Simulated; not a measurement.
# V_H in MgH2 (Pbcn), charge +1, part 2 of 2

Wanted: the geometry of V_H at charge +1 in MgH2 (Pbcn), and the states that it brings. We take a cell of 96 host atoms with 1 H taken out.

Plane-wave PAW DFT, r2SCAN; relaxation and single points of a defect supercell at fixed charge in a uniform background.

So far: Set-up; Relaxation, r2SCAN.

### Step 3. Single point

Level of this step: plane-wave PAW DFT, r2SCAN; single point of a charged defect supercell on the structure relaxed with r2SCAN.

The relaxed structure is kept and the sampling changed to a 2×2×2 shifted mesh. This run also reports how far each state near the gap is spread.

The sampling is now a 2×2×2 shifted mesh.

Input file qp1.point/input.yaml:

```yaml
crystal:
  checkpoint: "../qp1.relax.run"
  host: checkpoint
total_charge: 1
basis:
  ecutwfc: 500
  xc_grid: 2
hamiltonian:
  xc: r2scan
kpoints:
  mp_grid: { grid: [2, 2, 2], shift: [0.5, 0.5, 0.5] }
scf:
  occupations: { method: fermi_dirac, width: 0.01 }
  max_iter: 100
output:
  forces: true
  eigenvalues: true
  charged_corrections:
    epsilon: [4.21, 4.31, 4.31]
    static_epsilon: [11.71, 11.32, 11.39]
    defect_position: [0.636154, 0.445534, 0.540094]
  eigenstates: { localisation: true }
  populations: true
  band_densities: [{ bands: [v1, v1] }, { bands: [c1, c1] }]
  write_density: true
  write_potential: true
  volumetric_format: npy
checkpoint:
  read: "../qp1.relax.run"
  write: "../qp1.point.run"
  compress: false
  write_wavefunctions: false
  write_every: 100000
```

On the command line:

```console
$ dft run input.yaml --threads 4 --pin off --max-ram 6594MiB --backend cpu --events-out ev --progress --plain --runs-dir out
```

Numbers of over 12 decimals in the logs are rounded to 6 here.

The program printed:

```text
[...]
crystal.checkpoint: the structure is that of <dir>, a `relax` run, at its step 4: its result, under r2scan at a charge of 1 e; 95 atoms read, 0 with a starting moment; crystal.structure_sha256 for this input is
[...]
Crystal: 95 atoms, lattice volume = 948.572 Å³
Basis set: ecut = 500 eV, 24133 PW (Γ), exchange–correlation on 144×160×144 points (8 copies of the dense FFT grid, shifted against one another)
Bands: 286, of which v1, the nominal top of the filled ones, is band 191 counted from 1 (190 counted from 0)
Symmetry: 1 space group operations
[...]
k-points: 4 of 8 (time reversal used)
[...]
Stability of the state it starts from, as read at its close in the unpolarized treatment: not read negative (Ritz values of 1 − χ₀K, real part plus size of imaginary part, from 0.95 to 1.2, by its mixing steps under no symmetry)
[...]
SCF iter   5: F=-62678.184958 eV  HF=-62678.184958 eV  |F-HF|=1.57e-8  |Δ(HF+E_count)|=   5.70e-7  Δρ=1.56e-6  dr2=1.46e-8  dr2_τ=7.99e-10  ethr=2.62e-11  ⟨swp⟩=13.8  Hψ=8007  notcnv=0
SCF 1 converged in 5 iterations: F = -62678.184958 eV  dr2 = 1.46e-8
[...]
SCF converged after 5 iterations
Free energy (F): -62678.184958 eV
[...]
Internal energy: -62678.184958 eV  (E = F + TS)
E sigma→0 (E₀):  -62678.184958 eV
Fermi energy:    3.667990 eV
[...]
--- Forces (eV/Å), atoms counted from 1 ---
  atom   1  Mg    -0.00281684    -0.00992728     0.00640744
  atom   2  Mg     0.00709075    -0.00198526    -0.00187703
  [... 30 atoms left out ...]
  atom  33  H      0.01724007     0.01096289    -0.00033236
  [... 15 atoms left out ...]
  atom  49  Mg     0.00486773    -0.01856177     0.00901241
  [... 12 atoms left out ...]
  atom  62  Mg    -0.01295553     0.01719916     0.00394192
  [... 2 atoms left out ...]
  atom  65  H      0.01197165     0.00793811     0.03424010
  [... 3 atoms left out ...]
  atom  69  H      0.02432852     0.01938666    -0.01441020
  [... 10 atoms left out ...]
  atom  80  H      0.00649388     0.00465948    -0.01524807
  [... 2 atoms left out ...]
  atom  83  H     -0.02175739    -0.00894573     0.01204093
  [... 2 atoms left out ...]
  atom  86  Mg     0.00766661     0.00476093     0.01232249
  [... 6 atoms left out ...]
  atom  93  H     -0.00053014    -0.01173799    -0.01760746
  [... 1 atom left out ...]
  atom  95  H     -0.01640509    -0.00668143    -0.02161886
  max |Σ_I F_I| component: 6.66e-4 eV/Å
[...]
F Makov-Payne    = n/a  (the rows are of the electrons' constant alone; dft place-levels tells what screens the charge)
[...]
--- Band table (eV) ---
[...]
[... further k-points left out ...]
--- Löwdin populations: 95 sites ---
  site symbol       q [e]
     0     Mg      8.5192
     1     Mg      8.5198
  [... 30 atoms left out ...]
    32      H      1.7015
  [... 15 atoms left out ...]
    48     Mg      8.5378
  [... 12 atoms left out ...]
    61     Mg      8.5285
  [... 2 atoms left out ...]
    64      H      1.7002
  [... 3 atoms left out ...]
    68      H      1.6946
  [... 10 atoms left out ...]
    79      H      1.6853
  [... 2 atoms left out ...]
    82      H      1.6986
  [... 2 atoms left out ...]
    85     Mg      8.5393
  [... 6 atoms left out ...]
    92      H      1.6966
  [... 1 atom left out ...]
    94      H      1.7008
  spilling = 0.005623 (of n_electrons = 382.000000)
--- Band densities, each state counted as filled ---
  window                                       electrons  max residual (eV)  cut levels
  bands: [v1, v1]                               2.000000             1.7e-9           0
  bands: [c1, c1]                               2.000000             2.9e-4           0
```

Run time: 2.2 min. Hardware: 4 threads of Arm Neoverse V1, shared host; peak memory 4.8 GiB; 8.7 min of CPU time.

In the SCF lines HF is the Harris–Foulkes energy and dr2 the Hartree energy of the density residual, in eV; the loop may stop once dr2 is under the threshold and the program's other checks hold. Hψ counts applications of the Hamiltonian.

Under r2SCAN at a 2×2×2 shifted mesh the largest force component on this structure is 0.03 eV/Å.

From eigenstates.tsv, first k-point; energies on the run's zero. The participation number counts the atoms that a state is spread over, of 95; bands count from 0.

| spin | band | energy (eV) | occupation | participation | largest share on | share |
| --- | --- | --- | --- | --- | --- | --- |
| both | 185 | 1.462 | 2.00 | 53.7 | H79 | 0.05 |
| both | 186 | 1.490 | 2.00 | 41.4 | H88 | 0.04 |
| both | 187 | 1.560 | 2.00 | 46.6 | H59 | 0.05 |
| both | 188 | 1.575 | 2.00 | 43.1 | H82 | 0.06 |
| both | 189 | 1.667 | 2.00 | 46.2 | H68 | 0.05 |
| both | 190 | 1.682 | 2.00 | 50.2 | H45 | 0.04 |
| both | 191 | 5.660 | 0.00 | 19.4 | Mg62 | 0.12 |
| both | 192 | 6.626 | 0.00 | 92.5 | H80 | 0.02 |
| both | 193 | 6.807 | 0.00 | 91.4 | H53 | 0.02 |
| both | 194 | 7.009 | 0.00 | 90.3 | H78 | 0.02 |
| both | 195 | 7.104 | 0.00 | 88.0 | H55 | 0.02 |

Under r2SCAN at the first k-point of a 2×2×2 shifted mesh, the highest filled state is spread over 50 of 95 atoms, and the lowest empty one, 3.98 eV above it, is spread over 19 of 95 atoms.

Löwdin populations of the atoms near the centre, and their excess over far atoms of the same element, which can also hold differences between inequivalent host sites (the log counts sites from 0):

| atom | distance from the centre (Å) | electrons | excess |
| --- | --- | --- | --- |
| Mg49 | 2.24 | 8.538 | 0.020 |
| Mg86 | 2.24 | 8.539 | 0.021 |
| Mg62 | 2.25 | 8.529 | 0.011 |
| H80 | 2.38 | 1.685 | -0.017 |
| H65 | 2.43 | 1.700 | -0.002 |
| H69 | 2.63 | 1.695 | -0.008 |
| H93 | 2.64 | 1.697 | -0.006 |
| H95 | 2.66 | 1.701 | -0.002 |

Smooth density of the highest filled band in the ac plane at fractional y = 0.445, through the centre, with atoms of Mg and H within 0.45 Å of it.

Ten steps, logarithmic in the rise over the least value, from '_' (0.00 × 1e-2 Å⁻³) to '@' (4.35 × 1e-2 Å⁻³), each cell a mean:
```
::==++****==::..::::::....--++******==....::::....
..::--====::..::::--::..__..--====--::..::::::..__
__..::::::....::::::::..__..::::--::..::::::::..__
____..::::......::::....____..::::::......::::..__
____..::::....::----::..____..::::::....::--::..__
____......__..--++++==::____....::....::======::..
______..____::==**##++--..____....__..--**##**==::
____________..--++**++--..__________..--**##**==::
____________..::--==--::..__________..::==++==--..
____......______........______________..::::::..__
____::--::..______________________________________
____::--::..______________________________________
____........____________________________......____
__________________..____________________......____
______..__............________________........____
____............::::::..______..................__
____......__..--====--::..__............::----::..
..__......__::==**##++==::..__......__..==++++==::
..____..____::++##@@##++::____....____::++####++--
......::::..::==##%%**==::__..::::....::++####**--
..::======--::--==++==--..::--======::::--++++==::
::==**####++::..::--::....--++####**==::::::::::..
--++%%@@@@**--........__::==##@@@@%%++::__........
--++##@@%%**--....::....::==**@@@@##++::..........
```
Columns run along a (9.0 Å), rows up along c (9.8 Å). Atoms in or near the plane, at fractional coordinates: Mg at (0.25, 0.37), H at (0.36, 0.21), H at (0.14, 0.04), Mg at (0.25, 0.88), H at (0.36, 0.71), H at (0.13, 0.54), Mg at (0.77, 0.35), H at (0.87, 0.20), H at (0.64, 0.04), Mg at (0.75, 0.87), H at (0.85, 0.70).

Smooth density of the lowest empty band in the ac plane at fractional y = 0.445, through the centre, with atoms of Mg and H within 0.45 Å of it.

Values in Å⁻³, 13 rows by 16 columns, each cell a mean:
```
0.000 0.000 0.001 0.000 0.000 0.000 0.000 0.000 0.001 0.002 0.002 0.001 0.000 0.000 0.000 0.000
0.001 0.000 0.000 0.001 0.001 0.001 0.001 0.001 0.001 0.002 0.003 0.002 0.001 0.002 0.002 0.001
0.002 0.001 0.001 0.002 0.005 0.007 0.003 0.001 0.001 0.001 0.001 0.000 0.002 0.008 0.009 0.005
0.004 0.001 0.001 0.003 0.007 0.013 0.005 0.003 0.010 0.015 0.014 0.008 0.002 0.011 0.016 0.009
0.004 0.001 0.001 0.002 0.003 0.002 0.003 0.018 0.041 0.056 0.055 0.038 0.016 0.003 0.005 0.006
0.003 0.004 0.007 0.004 0.002 0.001 0.006 0.028 0.060 0.086 0.092 0.073 0.038 0.009 0.001 0.002
0.002 0.002 0.004 0.003 0.002 0.001 0.004 0.018 0.044 0.073 0.093 0.085 0.047 0.012 0.001 0.002
0.002 0.001 0.000 0.001 0.001 0.000 0.001 0.007 0.019 0.038 0.058 0.052 0.022 0.004 0.001 0.002
0.001 0.000 0.000 0.000 0.000 0.000 0.000 0.001 0.004 0.009 0.013 0.008 0.005 0.001 0.001 0.001
0.000 0.000 0.001 0.001 0.001 0.001 0.001 0.000 0.000 0.000 0.001 0.000 0.000 0.001 0.001 0.001
0.001 0.001 0.001 0.001 0.001 0.002 0.001 0.000 0.001 0.001 0.001 0.001 0.000 0.002 0.003 0.001
0.000 0.000 0.000 0.000 0.000 0.000 0.000 0.000 0.001 0.001 0.002 0.001 0.001 0.001 0.001 0.001
0.000 0.000 0.001 0.000 0.000 0.000 0.000 0.000 0.000 0.001 0.003 0.001 0.001 0.001 0.001 0.000
```
Columns run along a (9.0 Å), rows up along c (9.8 Å). Atoms in or near the plane, at fractional coordinates: Mg at (0.25, 0.37), H at (0.36, 0.21), H at (0.14, 0.04), Mg at (0.25, 0.88), H at (0.36, 0.71), H at (0.13, 0.54), Mg at (0.77, 0.35), H at (0.87, 0.20), H at (0.64, 0.04), Mg at (0.75, 0.87), H at (0.85, 0.70).

Electrostatic potential energy in the ac plane at fractional y = 0.445, through the centre, with atoms of Mg and H within 0.45 Å of it. With pseudopotentials it is smooth inside the atoms' cores, unlike the true potential.

Values in eV, 13 rows by 16 columns, each cell a mean:
```
  7   6   2  -8 -12   0   6   7   7   6   2  -6  -8   1   6   7
  7   6  -3 -33 -39  -9   4   7   7   5  -3 -33 -37  -9   4   7
  7   7   3  -7  -9   0   5   7   7   6   2  -9 -12   0   5   7
  6   6   6   5   4 -14 -11   6   6   6   6   5   3 -15  -2   6
  3   5   6   6   6   3   3   5   4   5   6   6   5  -3   2   4
  4  -1 -15   4   6   6   6   5   5   5   5   5   6   7   6   5
  7   3  -5   1   1   4   6   7   6   6   4   3   3   5   6   7
  7   6  -1 -23 -30  -6   5   7   7   6   2  -8 -19  -7   3   7
  7   6  -1 -23 -29  -6   5   7   7   7   2 -19 -38 -19   2   6
  7   7   5   2   1  -3  -1   7   7   7   5   0  -5  -2   1   6
  5   6   6   6   5  -8  -9   4   4   5   6   6   5  -7 -17   4
  3   4   2   5   6   6   5   3   3   4   2   6   6   6   5   4
  6  -1 -22   2   5   6   6   6   6  -1 -23   3   5   6   7   6
```
Columns run along a (9.0 Å; values clipped at the 3rd and 97th percentile), rows up along c (9.8 Å). Atoms in or near the plane, at fractional coordinates: Mg at (0.25, 0.37), H at (0.36, 0.21), H at (0.14, 0.04), Mg at (0.25, 0.88), H at (0.36, 0.71), H at (0.13, 0.54), Mg at (0.77, 0.35), H at (0.87, 0.20), H at (0.64, 0.04), Mg at (0.75, 0.87), H at (0.85, 0.70).

From the caveats of place-levels on the r2SCAN run of this state at a 2×2×2 shifted mesh, each cut to its opening words:

- charge +1: how wide its charge is, is not read beside other atoms or cores, and a band state would take no correction

### Step 4. Outcome

- charge: +1
- total moment: none, the run has no spin polarisation
- energy gained in the first finished relaxation of this state as set up: 1.22 eV, from the randomly displaced start
- largest displacement from the ideal sites: 0.34 Å
- atoms nearest to the centre: Mg 2.24, Mg 2.24, Mg 2.25, H 2.38, H 2.43, H 2.63, H 2.64, H 2.66 Å
- correction by place-levels, image charge and alignment (r2SCAN): 0.17 eV
- highest filled state at the first k-point: spread over 50 of 95 atoms
- lowest empty state at the first k-point: 3.98 eV above it, spread over 19 of 95 atoms

At charge +1 the cell relaxes by 1.22 eV from its start (a figure that depends in part on that start) in its first finished relaxation; after the last one (r2SCAN) atoms stand up to 0.34 Å from the ideal sites; at the first k-point the highest filled state is spread over 50 of 95 atoms and the lowest empty one lies 3.98 eV above it. place-levels (r2SCAN) holds charge +1 at 0 μB, and puts (+1/0) at 2.68 eV above the valence top, with a gap of 4.29 eV. The energy fell by 1.225 eV from the randomly displaced start; against the sites as typed, Mg62 ends farthest off, by 0.34 Å. Keep in mind: the images are only 9.0 Å apart; r2SCAN makes the gap too small and tends to spread out bound carriers.

[Logs are printed without paths, hosts, clocks, repeated set-up lines and the standing remarks that a program may print on its own settings, such as how far it seeks lower states.]

[Hosts, paths, dates, database ids (printed as entryN), source tags and the programs' standing remarks are cut or masked in the printed files.]

[A defect's name tells the site on which it was built; relaxed atoms can leave that site.]

[For some hosts the program warned that the k-mesh of the response run may be too coarse for force constants and the static dielectric constant; such warnings are not shown here.]
